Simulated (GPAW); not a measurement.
## A GW run on CsNbN2 (Fd-3m) in GPAW, with inputs changed

What do changed inputs do to GW on CsNbN2 (Fd-3m)?

Method: LDA and many-body steps on it, plane waves, in GPAW 26.7.0.

## (1) The structure

Symmetry: Fd-3m, No. 227, cubic system. Conventional cell: a = 8.962 Å, b = 8.962 Å, c = 8.962 Å, α = 90.00°, β = 90.00°, γ = 90.00°. Nearest to Cs lie 12 N at 3.72 Å and 4 Cs at 3.88 Å and 4 Nb at 3.88 Å. Nearest to Nb lie 4 N at 1.94 Å. Nearest to N lie 2 Nb at 1.94 Å and 6 Cs at 3.72 Å. Farther neighbours and most contacts between anions are not listed.

As a file:

```cif
data_structure
_symmetry_space_group_name_H-M 'P 1'
_symmetry_Int_Tables_number 1
_cell_length_a 6.3373
_cell_length_b 6.3373
_cell_length_c 6.3373
_cell_angle_alpha 60.000
_cell_angle_beta 60.000
_cell_angle_gamma 60.000
_cell_volume 179.97
loop_
_atom_site_label
_atom_site_type_symbol
_atom_site_fract_x
_atom_site_fract_y
_atom_site_fract_z
_atom_site_occupancy
Cs1 Cs 0.25000 0.25000 0.25000 1
Cs2 Cs 0.00000 0.00000 0.00000 1
Nb3 Nb 0.75000 0.75000 0.75000 1
Nb4 Nb 0.50000 0.50000 0.50000 1
N5 N 0.62500 0.62500 0.62500 1
N6 N 0.12500 0.62500 0.62500 1
N7 N 0.62500 0.12500 0.62500 1
N8 N 0.62500 0.62500 0.12500 1
```

The cell and positions are those that the Materials Project relaxed with its own functionals (PBE, PBE+U or r2SCAN), kept fixed. Spin-orbit coupling is left out unless a step names it.

## (2) Base

This step: GPAW 26.7.0; G0W0 on LDA, plane waves, PAW.

G0W0 replaces the xc potential by the self-energy, built once from these orbitals. Only a window of levels is corrected, while the sums run over the empty bands that the input names.

File run.py:

```python
import json
import numpy as np
from gpaw.mpi import world
from gpaw.response.g0w0 import G0W0

gw = G0W0('full.gpw',
    filename='gw',
    kpts=[0, 2],
    bands=(30, 34),
    ecut=30,
    nbands=67,
    integrate_gamma='WS',
    ppa=True)
gw.calculate()
res = {mode: {k: v for k, v in r.items() if k != 'sigma_eskwn'}
       for mode, r in gw.all_results.items()}

if world.rank == 0:
    with open('result.json', 'w') as f:
        json.dump(res, f, default=lambda x: x.tolist())
```

Command:

```console
mpirun -n 4 gpaw python run.py
```

Numbers of over 12 decimals in the logs are rounded to 6 here.

The program printed:

```text
Using integrator: PointIntegrator
FrequencyGridDescriptor(from 0.000+0.000j to 0.000+27.211j eV, 2 points)
Nonperiodic BCs:  [False False False]
Using integrator: PointIntegrator
FrequencyGridDescriptor(from 0.000+0.000j to 0.000+27.211j eV, 2 points)
Nonperiodic BCs:  [False False False]
  ___  _ _ _
 |   || | | |
 | | || | | |
 |__ ||_____|
 |___|

BZ k-points: Symmetries present (total): 24

  [... matrices ...]
8 k-points: 2 x 2 x 2 Monkhorst-Pack grid + [1/4,1/4,1/4]
3 k-points in the irreducible part of the Brillouin zone
       k-points in crystal coordinates                weights
   0:     0.00000000    0.00000000    0.00000000          1/8
   1:     0.50000000    0.50000000    0.00000000          3/8
   2:     0.50000000    0.50000000    0.50000000          4/8

Distributing spins, k-points and bands (1 x 2 x 4) over 4 processes
Number of blocks: 1

Quasi particle states:
k-points (IBZ indices): [0, 2]
Band range: (30, 34)
  [... matrices ...]
Computational parameters:
Plane wave cut-off: 30 eV
Number of bands: 67
Coulomb cutoff: None
Broadening: 0.1 eV

fxc modes: GW
Kernel: RPA
Using Godby-Needs plasmon-pole approximation:
  Fitting energy: i*E0, E0 = 1.000 Hartree
Summing all q:

Calculating screened Coulomb potential
No Coulomb truncation
FrequencyGridDescriptor(from 0.000+0.000j to 0.000+27.211j eV, 2 points)
Removing empty qpoint cache files...

Calculating chi0 body with:
    Ground state adapter containing:
    Number of spins: 1
    Number of kpoints: 8
    Number of irreducible kpoints: 3
    Number of completely occupied states: 32
    Number of partially occupied states: 32
    Occupied states memory: 22.78125 M / cpu

    Linear response parametrization:
    q_c: [0.0, 0.0, 0.0]
    Number of frequency points: 2
    Planewave cutoff: 30.0
    Number of bands: 67
    Number of planewaves: 65
    Broadening (eta): 1e-06
    comm.size: 4
    kncomm.size: 4
    blockcomm.size: 1

    Memory estimate of potentially large arrays:
        chi0_wGG: 0.128937 M / cpu
Integrating chi0 body.

Symmetries of q_c:
    Direct symmetries (Uq -> q): 24
    Indirect symmetries (TUq -> q): 24
In total 48 allowed symmetries.

  [... matrices ...]
3 groups of equivalent kpoints. 62.5% reduction.

Integral kind: response function
Integrating chi0 head and wings.

Symmetries of q_c:
    Direct symmetries (Uq -> q): 24
    Indirect symmetries (TUq -> q): 24
In total 48 allowed symmetries.

  [... matrices ...]
3 groups of equivalent kpoints. 62.5% reduction.

Integral kind: response function wings

Calculating chi0 body with:
    Ground state adapter containing:
    Number of spins: 1
    Number of kpoints: 8
    Number of irreducible kpoints: 3
    Number of completely occupied states: 32
    Number of partially occupied states: 32
    Occupied states memory: 22.78125 M / cpu

    Linear response parametrization:
[... the further q-points ...]

Results:
f:      Occupation numbers
eps:     KS-eigenvalues [eV]
vxc:     KS vxc [eV]
exx:     Exact exchange [eV]
sigma:   Self-energies [eV]
dsigma:  Self-energy derivatives
Z:       Renormalization factors
qp:      QP-energies [eV]

k-point 0 (0): (0.000, 0.000, 0.000)                GW
band       f     eps     vxc     exx   sigma  dsigma       Z      qp
                                                                   GW
  30   1.000   5.087 -16.790 -19.588   3.791  -0.315   0.760   5.842
  31   1.000   5.087 -16.790 -19.588   3.791  -0.315   0.760   5.842
  32   0.000   6.656 -18.282 -12.500  -3.048  -0.264   0.791   8.818
  33   0.000   6.656 -18.282 -12.500  -3.048  -0.264   0.791   8.818

k-point 1 (2): (0.500, 0.500, 0.500)                GW
band       f     eps     vxc     exx   sigma  dsigma       Z      qp
                                                                   GW
  30   1.000   4.203 -16.016 -19.176   3.922  -0.310   0.764   4.785
  31   1.000   5.099 -16.831 -19.632   3.806  -0.316   0.760   5.863
  32   0.000   7.152 -17.416 -11.778  -3.068  -0.257   0.796   9.198
  33   0.000   7.152 -17.416 -11.778  -3.068  -0.257   0.796   9.198
```

It took 12 s on 4 MPI ranks of Arm Neoverse V1, shared host; peak memory 1.6 GiB.

Numbers from this step:

```
G0W0 gap on the points computed              : 2.955 eV
least direct G0W0 gap on the computed points : 2.975 eV
Z at the valence top                         : 0.7601
Z at the conduction bottom                   : 0.7908
starting gap on the mesh                     : 1.557 eV
k of the valence top                         : 0.5, 0.5, 0.5
k of the conduction bottom                   : 0, 0, 0
```

The gap on the mesh goes from 1.56 eV to 2.95 eV, a correction of +1.40 eV.

## (3) Fit frequency of the plasmon pole

run.py: that of step 2 with these lines changed.

```diff
@@ -9,6 +9,7 @@
     bands=(30, 34),
-    ecut=30,
-    nbands=67,
+    ecut=40,
+    nbands=103,
     integrate_gamma='WS',
-    ppa=True)
+    ppa=True,
+    E0=5.0)
 gw.calculate()
```

Command:

```console
mpirun -n 4 gpaw python run.py
```

The program printed:

```text
Using integrator: PointIntegrator
FrequencyGridDescriptor(from 0.000+0.000j to 0.000+5.000j eV, 2 points)
Nonperiodic BCs:  [False False False]
Using integrator: PointIntegrator
FrequencyGridDescriptor(from 0.000+0.000j to 0.000+5.000j eV, 2 points)
Nonperiodic BCs:  [False False False]
  ___  _ _ _
 |   || | | |
 | | || | | |
 |__ ||_____|
 |___|

BZ k-points: Symmetries present (total): 24

  [... matrices ...]
8 k-points: 2 x 2 x 2 Monkhorst-Pack grid + [1/4,1/4,1/4]
3 k-points in the irreducible part of the Brillouin zone
       k-points in crystal coordinates                weights
   0:     0.00000000    0.00000000    0.00000000          1/8
   1:     0.50000000    0.50000000    0.00000000          3/8
   2:     0.50000000    0.50000000    0.50000000          4/8

Distributing spins, k-points and bands (1 x 2 x 4) over 4 processes
Number of blocks: 1

Quasi particle states:
k-points (IBZ indices): [0, 2]
Band range: (30, 34)
  [... matrices ...]
Computational parameters:
Plane wave cut-off: 40 eV
Number of bands: 103
Coulomb cutoff: None
Broadening: 0.1 eV

fxc modes: GW
Kernel: RPA
Using Godby-Needs plasmon-pole approximation:
  Fitting energy: i*E0, E0 = 0.184 Hartree
Summing all q:

Calculating screened Coulomb potential
No Coulomb truncation
FrequencyGridDescriptor(from 0.000+0.000j to 0.000+5.000j eV, 2 points)
Removing empty qpoint cache files...

Calculating chi0 body with:
    Ground state adapter containing:
    Number of spins: 1
    Number of kpoints: 8
    Number of irreducible kpoints: 3
    Number of completely occupied states: 32
    Number of partially occupied states: 32
    Occupied states memory: 22.78125 M / cpu

    Linear response parametrization:
    q_c: [0.0, 0.0, 0.0]
    Number of frequency points: 2
    Planewave cutoff: 40.0
    Number of bands: 103
    Number of planewaves: 113
    Broadening (eta): 1e-06
    comm.size: 4
    kncomm.size: 4
    blockcomm.size: 1

    Memory estimate of potentially large arrays:
        chi0_wGG: 0.389679 M / cpu
Integrating chi0 body.

Symmetries of q_c:
    Direct symmetries (Uq -> q): 24
    Indirect symmetries (TUq -> q): 24
In total 48 allowed symmetries.

  [... matrices ...]
3 groups of equivalent kpoints. 62.5% reduction.

Integral kind: response function
Integrating chi0 head and wings.

Symmetries of q_c:
    Direct symmetries (Uq -> q): 24
    Indirect symmetries (TUq -> q): 24
In total 48 allowed symmetries.

  [... matrices ...]
3 groups of equivalent kpoints. 62.5% reduction.

Integral kind: response function wings

Calculating chi0 body with:
    Ground state adapter containing:
    Number of spins: 1
    Number of kpoints: 8
    Number of irreducible kpoints: 3
    Number of completely occupied states: 32
    Number of partially occupied states: 32
    Occupied states memory: 22.78125 M / cpu

    Linear response parametrization:
[... the further q-points ...]

Results:
f:      Occupation numbers
eps:     KS-eigenvalues [eV]
vxc:     KS vxc [eV]
exx:     Exact exchange [eV]
sigma:   Self-energies [eV]
dsigma:  Self-energy derivatives
Z:       Renormalization factors
qp:      QP-energies [eV]

k-point 0 (0): (0.000, 0.000, 0.000)                GW
band       f     eps     vxc     exx   sigma  dsigma       Z      qp
                                                                   GW
  30   1.000   5.087 -16.790 -19.588   3.618  -0.414   0.707   5.667
  31   1.000   5.087 -16.790 -19.588   3.619  -0.414   0.707   5.668
  32   0.000   6.656 -18.282 -12.500  -3.415  -0.343   0.744   8.418
[...]
k-point 1 (2): (0.500, 0.500, 0.500)                GW
band       f     eps     vxc     exx   sigma  dsigma       Z      qp
                                                                   GW
[...]
32   0.000   7.152 -17.416 -11.778  -3.407  -0.336   0.749   8.823
  33   0.000   7.152 -17.416 -11.778  -3.407  -0.336   0.749   8.823
```

It took 16 s on 4 MPI ranks; peak memory 1.8 GiB.

Numbers from this step:

| Quantity | Value |
| --- | --- |
| G0W0 gap on the points computed | 2.733 eV |
| least direct G0W0 gap on the computed points | 2.749 eV |
| Z at the valence top | 0.7070 |
| Z at the conduction bottom | 0.7444 |
| starting gap on the mesh | 1.557 eV |
| k of the valence top | 0.5, 0.5, 0.5 |
| k of the conduction bottom | 0, 0, 0 |

Against G0W0 in GPAW (2×2×2 mesh, 67 bands, screening to 30 eV, Godby-Needs plasmon pole), the gap moves by −0.221 eV.

## (4) Unknown treatment of q = 0

run.py: that of step 3 with these lines changed.

```diff
@@ -11,5 +11,4 @@
     nbands=103,
-    integrate_gamma='WS',
-    ppa=True,
-    E0=5.0)
+    integrate_gamma='analytic',
+    ppa=True)
 gw.calculate()
```

Command:

```console
mpirun -n 4 gpaw python run.py
```

The program printed:

```text

--- the script ended with ---
KeyError: 'analytic'
```

Run time: 12 s. Hardware: 4 MPI ranks; peak memory 0.49 GiB.

The run stopped with an error after 12 s.

The fault put into this input: unknown treatment of q = 0.

## (5) The runs together

Times are wall times on 4 MPI ranks of Arm Neoverse V1, shared host, good to a factor of about two.

| run | mesh | bands | screening cutoff (eV) | DFT gap (eV) | gap on the mesh (eV) | direct (eV) | time |
| --- | --- | --- | --- | --- | --- | --- | --- |
| base | 2×2×2 | 67 | 30 | 1.557 | 2.955 | 2.975 | 12 s |
| fit frequency of the plasmon pole | 2×2×2 | 103 | 40 | 1.557 | 2.733 | 2.749 | 16 s |

## (6) What came out

```json
{"base": "2.955 eV", "fit frequency of the plasmon pole": "2.733 eV", "known limits": "not at the basis limit; no spin-orbit coupling; coarse k mesh"}
```

In words: Fit frequency of the plasmon pole: −0.221 eV against base (keys changed: ecut_chi, nbands and E0; the shift is their joint effect). Bands and cutoff are finite, so the gap is not at the basis limit. The miss can reach some tenths of an eV and take either sign; the mesh is an error of its own. These stock PAW sets were not made for GW. In the G0W0 runs levels were corrected at 2 k points alone, so a gap called «on the mesh» is the least over those, and an edge elsewhere would be missed. The 2×2×2 mesh is coarse for this cell, which bears on the long-range parts of exchange and screening. The many-body steps are scalar-relativistic: spin-orbit coupling is not in them.

[Paths, hosts, dates, memory and timing lines, banners, echoed tables and standing remarks are left out of the program output.]

[Logs are printed without paths, hosts, clocks, repeated set-up lines and the standing remarks that a program may print on its own settings, such as how far it seeks lower states.]

[Runs of the session that timed out or met a known fault of the program may be left out.]

[Hosts, paths, dates, database ids (printed as entryN), source tags and the programs' standing remarks are cut or masked in the printed files.]
